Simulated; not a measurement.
# Al2O3 (R-3c): Cd_Al, q = +1, part 2 of 2

How does the lattice of Al2O3 (R-3c) respond to Cd_Al at charge +1, and which states lie at the filling edge? The model is a cell of 80 host atoms with 1 Al taken out and 1 Cd put in.

Plane-wave PAW DFT, PBEsol; relaxation and single points of a defect supercell at fixed charge in a uniform background.

So far: Starting point; Relaxing the atoms, PBEsol.

## 3. Single point

Level of this step: plane-wave PAW DFT, PBEsol; single point of a charged defect supercell on the structure relaxed with PBEsol; PAW set soft_1.

Defect states can disperse in a cell of this size, so the energy is taken again at a 2×2×2 shifted mesh, on the relaxed structure. This run also reports how far each state near the gap is spread.

The sampling is now a 2×2×2 shifted mesh.

qp1.point/input.yaml

```yaml
crystal:
  checkpoint: "../qp1.relax.run"
  host: checkpoint
total_charge: 1
basis:
  ecutwfc: 420
  xc_grid: 2
hamiltonian:
  xc: pbesol
  pseudopotentials: { kind: paw, paw: { folder: soft_1 }, xc_functional: pbe }
kpoints:
  mp_grid: { grid: [2, 2, 2], shift: [0.5, 0.5, 0.5] }
scf:
  occupations: { method: fermi_dirac, width: 0.01 }
  max_iter: 100
output:
  forces: true
  eigenvalues: true
  charged_corrections:
    epsilon: [3.29, 3.29, 3.26]
    static_epsilon: [9.66, 9.66, 11.75]
    defect_position: [0.426023, 0.426023, 0.426023]
  eigenstates: { localisation: true }
  populations: true
  band_densities: [{ bands: [v1, v1] }, { bands: [c1, c1] }]
  write_density: true
  write_potential: true
  volumetric_format: npy
checkpoint:
  read: "../qp1.relax.run"
  write: "../qp1.point.run"
  compress: false
  write_wavefunctions: false
  write_every: 100000
```

Launch:

```bash
$ dft run input.yaml --threads 4 --pin off --max-ram 7536MiB --backend cpu --events-out ev --progress --plain --runs-dir out
```

Numbers of over 12 decimals in the logs are rounded to 6 here.

Log:

```text
[...]
crystal.checkpoint: the structure is that of <dir>, a `relax` run, at its step 6: its result, under pbesol at a charge of 1 e; 80 atoms read, 0 with a starting moment; crystal.structure_sha256 for this input is
[...]
Crystal: 80 atoms, lattice volume = 684.717 Å³
Basis set: ecut = 420 eV, 13355 PW (Γ), exchange–correlation on 144×144×144 points (8 copies of the dense FFT grid, shifted against one another)
Bands: 280, of which v1, the nominal top of the filled ones, is band 200 counted from 1 (199 counted from 0)
Symmetry: 1 space group operations
[...]
k-points: 4 of 8 (time reversal used)
[...]
Stability of the state it starts from, as read at its close in the unpolarized treatment: not read negative (Ritz values of 1 − χ₀K, real part plus size of imaginary part, from 1.1 to 1.8, by its mixing steps under no symmetry)
[...]
iter 1 solved again at ethr=2.15e-6 eV; its pass at ethr=3.10e-3 eV (dr2=8.61e-3 eV) is discarded
[...]
SCF iter   7: F=-51490.851985 eV  HF=-51490.851985 eV  |F-HF|=5.37e-9  |Δ(HF+E_count)|=   1.30e-8  Δρ=1.21e-6  dr2=8.21e-9  ethr=2.50e-11  ⟨swp⟩=14.0  Hψ=7241  notcnv=0
SCF 1 converged in 7 iterations: F = -51490.851985 eV  dr2 = 8.21e-9
[...]
SCF converged after 7 iterations
Free energy (F): -51490.851985 eV
[...]
Internal energy: -51490.844164 eV  (E = F + TS)
E sigma→0 (E₀):  -51490.848074 eV
Entropy (-TS):   -0.007821 eV (-0.098 meV/atom)
Fermi energy:    8.109032 eV
[...]
--- Forces (eV/Å), atoms counted from 1 ---
  atom   1  Al    -0.00092344    -0.00019015    -0.01822486
  atom   2  Cd     0.00317714     0.00122515    -0.01593692
  [... 15 atoms left out ...]
  atom  18  O      0.03642207    -0.00157050     0.03103110
  [... 1 atom left out ...]
  atom  20  O     -0.02178727     0.00752670    -0.01317684
  [... 4 atoms left out ...]
  atom  25  O     -0.02017155    -0.03109730     0.03025025
  atom  26  O      0.01605875     0.01449408    -0.01393671
  [... 6 atoms left out ...]
  atom  33  Al     0.04451876     0.01811258     0.02549837
  [... 13 atoms left out ...]
  atom  47  O     -0.01740379     0.03134996     0.03182151
  [... 1 atom left out ...]
  atom  49  O      0.00191939    -0.02191728    -0.01383071
  [... 3 atoms left out ...]
  atom  53  Al    -0.03733074     0.03071347     0.02643730
  [... 27 atoms left out ...]
  max |Σ_I F_I| component: 2.28e-6 eV/Å
[...]
F Makov-Payne    = n/a  (the rows are of the electrons' constant alone; dft place-levels tells what screens the charge)
[...]
--- Band table (eV) ---
[...]
[... further k-points left out ...]
--- Löwdin populations: 80 sites ---
  site symbol       q [e]
     0     Al      1.7809
     1     Cd     18.2386
  [... 15 atoms left out ...]
    17      O      6.7427
  [... 1 atom left out ...]
    19      O      6.7622
  [... 4 atoms left out ...]
    24      O      6.7426
    25      O      6.7622
  [... 6 atoms left out ...]
    32     Al      1.7714
  [... 13 atoms left out ...]
    46      O      6.7427
  [... 1 atom left out ...]
    48      O      6.7620
  [... 3 atoms left out ...]
    52     Al      1.7714
  [... 27 atoms left out ...]
  spilling = 0.007661 (of n_electrons = 400.000000)
--- Band densities, each state counted as filled ---
  window                                       electrons  max residual (eV)  cut levels
  bands: [v1, v1]                               2.000000             1.9e-9           0
  bands: [c1, c1]                               2.000000             2.6e-7           0
```

Run time: 68 s. Hardware: 4 threads of Arm Neoverse V1, shared host; peak memory 3.7 GiB.

The column dr2 measures how far the density is from self-consistency, as an energy; F and HF (Harris–Foulkes) agree once it is small.

Under PBEsol at a 2×2×2 shifted mesh the largest force component on this structure is 0.09 eV/Å.

States next to the filling edge at the first k-point, on the run's own zero (eigenstates.tsv). The participation number counts the atoms that a state is spread over, of 80; bands count from 0.

```csv
spin,band,energy (eV),occupation,participation,largest share on,share
both,194,7.538,2.00,42.1,O27,0.05
both,195,7.538,2.00,37.6,O48,0.06
both,196,7.564,2.00,43.4,O35,0.05
both,197,7.706,2.00,45.6,O40,0.04
both,198,7.722,2.00,49.1,O27,0.03
both,199,8.096,1.58,14.2,Cd2,0.12
both,200,8.161,0.01,14.8,Cd2,0.11
both,201,14.030,0.00,60.7,Cd2,0.06
both,202,15.379,0.00,28.9,Cd2,0.14
both,203,15.994,0.00,32.7,Cd2,0.13
both,204,16.696,0.00,64.2,O25,0.03
```

Valence electrons by atom (Löwdin), nearest atoms first, with the excess over far atoms of the same element, which can also hold differences between inequivalent host sites (the log counts sites from 0):

```csv
atom,distance from the centre (Å),electrons,excess
Cd2,0.12,18.239,-
O49,2.09,6.762,-0.004
O20,2.09,6.762,-0.003
O26,2.09,6.762,-0.003
O18,2.11,6.743,-0.023
O47,2.11,6.743,-0.023
O25,2.11,6.743,-0.023
Al1,2.68,1.781,0.045
```

Electrostatic potential energy in the ac plane at fractional y = 0.426, through the centre, with atoms of Cd and O and Al within 0.45 Å of it. With pseudopotentials it is smooth inside the atoms' cores, unlike the true potential.

Ten even steps from '_' (-24 eV) to '@' (14 eV), each cell a mean:
```
%%@@@@@@@@@@@@@@%%**++%%##++**@@@@@@@@@@@@@@@@##==**%%**++
++%%@@@@@@@@%%%%%%##++##@@@@++##@@@@@@@@@@%%%%%%****@@@@##
==##@@@@@@%%%%##%%%%##++##%%++++%%@@@@@@%%%%##%%%%++**%%##
==##%%@@@@%%##****##%%##++++==++%%@@@@@@%%****##%%%%**++++
##%%@@@@@@@@##++++**##%%%%######%%@@@@@@%%**++++**%%%%####
++%%@@@@@@@@%%##++++##%%%%++==##@@@@@@@@@@##++++++##%%##--
__--%%@@@@@@==::==####%%%%--__..**@@@@@@@@##******##%%##..
..__++%%@@@@++____==%%@@@@%%::__::##%%@@@@==__..**%%@@@@++
##**##%%%%@@%%==....%%@@@@@@%%**++##%%%%@@##..__..%%@@@@@@
@@@@@@%%%%%%@@%%##**%%%%@@@@@@@@@@%%%%%%@@@@**::::##@@@@@@
@@@@@@@@@@@@@@@@%%##****##%%@@@@@@@@@@@@@@@@%%##**##%%@@@@
@@@@@@@@@@@@@@@@%%++::::--++%%@@@@@@@@@@@@@@%%##++==++**%%
%%@@@@@@@@@@@@@@%%++::____..==%%@@@@@@@@@@@@@@##==**%%**++
++%%@@@@@@@@%%%%%%##--..____..==%%@@@@@@@@%%%%%%**++@@@@##
==##@@@@@@%%%%##%%%%##--..__..--##@@@@@@%%%%##%%%%++**%%##
==##%%@@@@%%##****##%%##++--::==##%%@@@@%%##**##%%%%**++++
##%%@@@@@@%%##++++**##%%%%##**##%%@@@@@@%%**++++**%%%%%%##
++%%@@@@@@@@%%**++++**%%%%****%%@@@@@@@@@@%%**++++##%%##--
__::%%@@@@@@%%******##%%%%--__::##@@@@@@@@##******##%%##..
..__++%%@@@@##::__==%%@@@@**..__::##@@@@@@==__..**%%@@@@**
##++##%%%%@@%%==____++@@@@@@##----##%%%%@@**..__::%%@@@@@@
@@@@@@%%%%%%@@%%==::==%%@@@@@@@@%%%%%%%%@@@@**--::##@@@@@@
@@@@@@@@@@@@@@@@%%##**##%%@@@@@@@@@@@@@@@@@@%%%%**##%%@@@@
@@@@@@@@@@@@@@@@%%**==++++##@@@@@@@@@@@@@@@@%%##++==++**%%
```
Columns run along a (10.3 Å; values clipped at the 3rd and 97th percentile), rows up along c (10.3 Å). Atoms in or near the plane, at fractional coordinates: Cd at (0.43, 0.43), O at (0.03, 0.22), O at (0.28, 0.13), Al at (0.42, 0.93), O at (0.03, 0.72), O at (0.25, 0.65), Al at (0.93, 0.43), O at (0.53, 0.21), O at (0.78, 0.13), Al at (0.93, 0.93), O at (0.53, 0.72), O at (0.78, 0.62).

Valence density in the ac plane at fractional y = 0.426, through the centre, with atoms of Cd and O and Al within 0.45 Å of it. It is the smooth field of the valence electrons, not physical close to the nuclei.

Ten steps, logarithmic in the rise over the least value, from '_' (0 e/Å³) to '@' (21 e/Å³), each cell a mean:
```
__________..::::....__________________....::....__________
......____..::--::....________....____..::::::::..________
__....____..::::--::..________....______..::--::::..______
____________....::::........______________..::::..........
::..______..............::::::..__________............::::
==::..____..::::::......--====--..______............::--==
**++::....::==++==::....::==**++--..__..::------......--++
++++==::..::==****==::....--++**++--....::==++++--....::==
--==--::....::==++++--..__..::====--..__..--++**++--..__..
__......____..::------..______..::....____..--++++--..____
________________..::--::..__________________..::----..____
__________..____..::++**++--..__________....__........____
__________..::....::**%%@@##==..______....::....__________
....______..::::::::++%%@@@@##--..____..::----::..________
__....____..::--::..::++%%%%##++::______..::--::....______
____________..::::......--++++==::________..::::..........
::..__________............::::::..________............::::
==::..____..............::----::..______............::--==
**++--..__..------::....::==**++--..__..::------......--++
++++==::....--++++==::....--++**++--....::==++++--....::==
--==--::....::==****==::__..--====--..__..--++**++--..__..
__........__..::==++==::..__..::::::..____..--++++--..____
______________..::----::..__________________..::--::..____
__________................______________..____........____
```
Columns run along a (10.3 Å), rows up along c (10.3 Å). Atoms in or near the plane, at fractional coordinates: Cd at (0.43, 0.43), O at (0.03, 0.22), O at (0.28, 0.13), Al at (0.42, 0.93), O at (0.03, 0.72), O at (0.25, 0.65), Al at (0.93, 0.43), O at (0.53, 0.21), O at (0.78, 0.13), Al at (0.93, 0.93), O at (0.53, 0.72), O at (0.78, 0.62).

From the caveats of place-levels on the PBEsol run of this state at a 2×2×2 shifted mesh, each cut to its opening words:

- charge +1: it parts from the run at its places by a charge that spreads by about 1.7 Å along one vector (1.4 Å or more is wide), by the spins about the atoms, where the [...]

## 4. What came out

```
charge                                                                 : +1
total moment                                                           : none, the run has no spin polarisation
energy over the lowest state of this charge, uncorrected               : 0.16 eV
energy gained in the first finished relaxation of this state as set up : 3.48 eV, from the randomly displaced start
largest displacement from the ideal sites                              : 0.24 Å
neighbours of Cd2                                                      : O 2.05, O 2.05, O 2.05, O 2.19, O 2.19, O 2.19 Å
correction by place-levels, image charge and alignment (PBEsol)        : 0.49 eV
move of Cd2 off its site                                               : 0.11 Å
states at the filling edge                                             : filled in part
```

**Reading.** At charge +1 the cell relaxes by 3.48 eV from its start (a figure that depends in part on that start) in its first finished relaxation; after the last one (PBEsol) atoms stand up to 0.24 Å from the ideal sites. place-levels (PBEsol) holds charge +1 at 2 μB (lowest) and 0 μB (0.15 eV over the lowest), and puts (+1/0) at 0.34 eV above the valence top, with a gap of 6.04 eV. Another run of this charge, with another spin or start, lies 0.16 eV lower under PBEsol at a 2×2×2 shifted mesh, a margin that sampling or further relaxation can turn. The energy fell by 3.482 eV from the randomly displaced start; against the sites as typed, O20 ends farthest off, by 0.24 Å, once the mean shift is taken out. Under PBEsol at a 2×2×2 shifted mesh, some levels at the filling edge are filled in part, under a smearing of 0.01 eV. Limits: PBEsol makes the gap too small and tends to spread out bound carriers; spin–orbit coupling, which can matter with heavy atoms, is left out.

[Logs are printed without paths, hosts, clocks, repeated set-up lines and the standing remarks that a program may print on its own settings, such as how far it seeks lower states.]

[Hosts, paths, dates, database ids (printed as entryN), source tags and the programs' standing remarks are cut or masked in the printed files.]

[A defect's name tells the site on which it was built; relaxed atoms can leave that site.]

[For some hosts the program warned that the k-mesh of the response run may be too coarse for force constants and the static dielectric constant; such warnings are not shown here.]
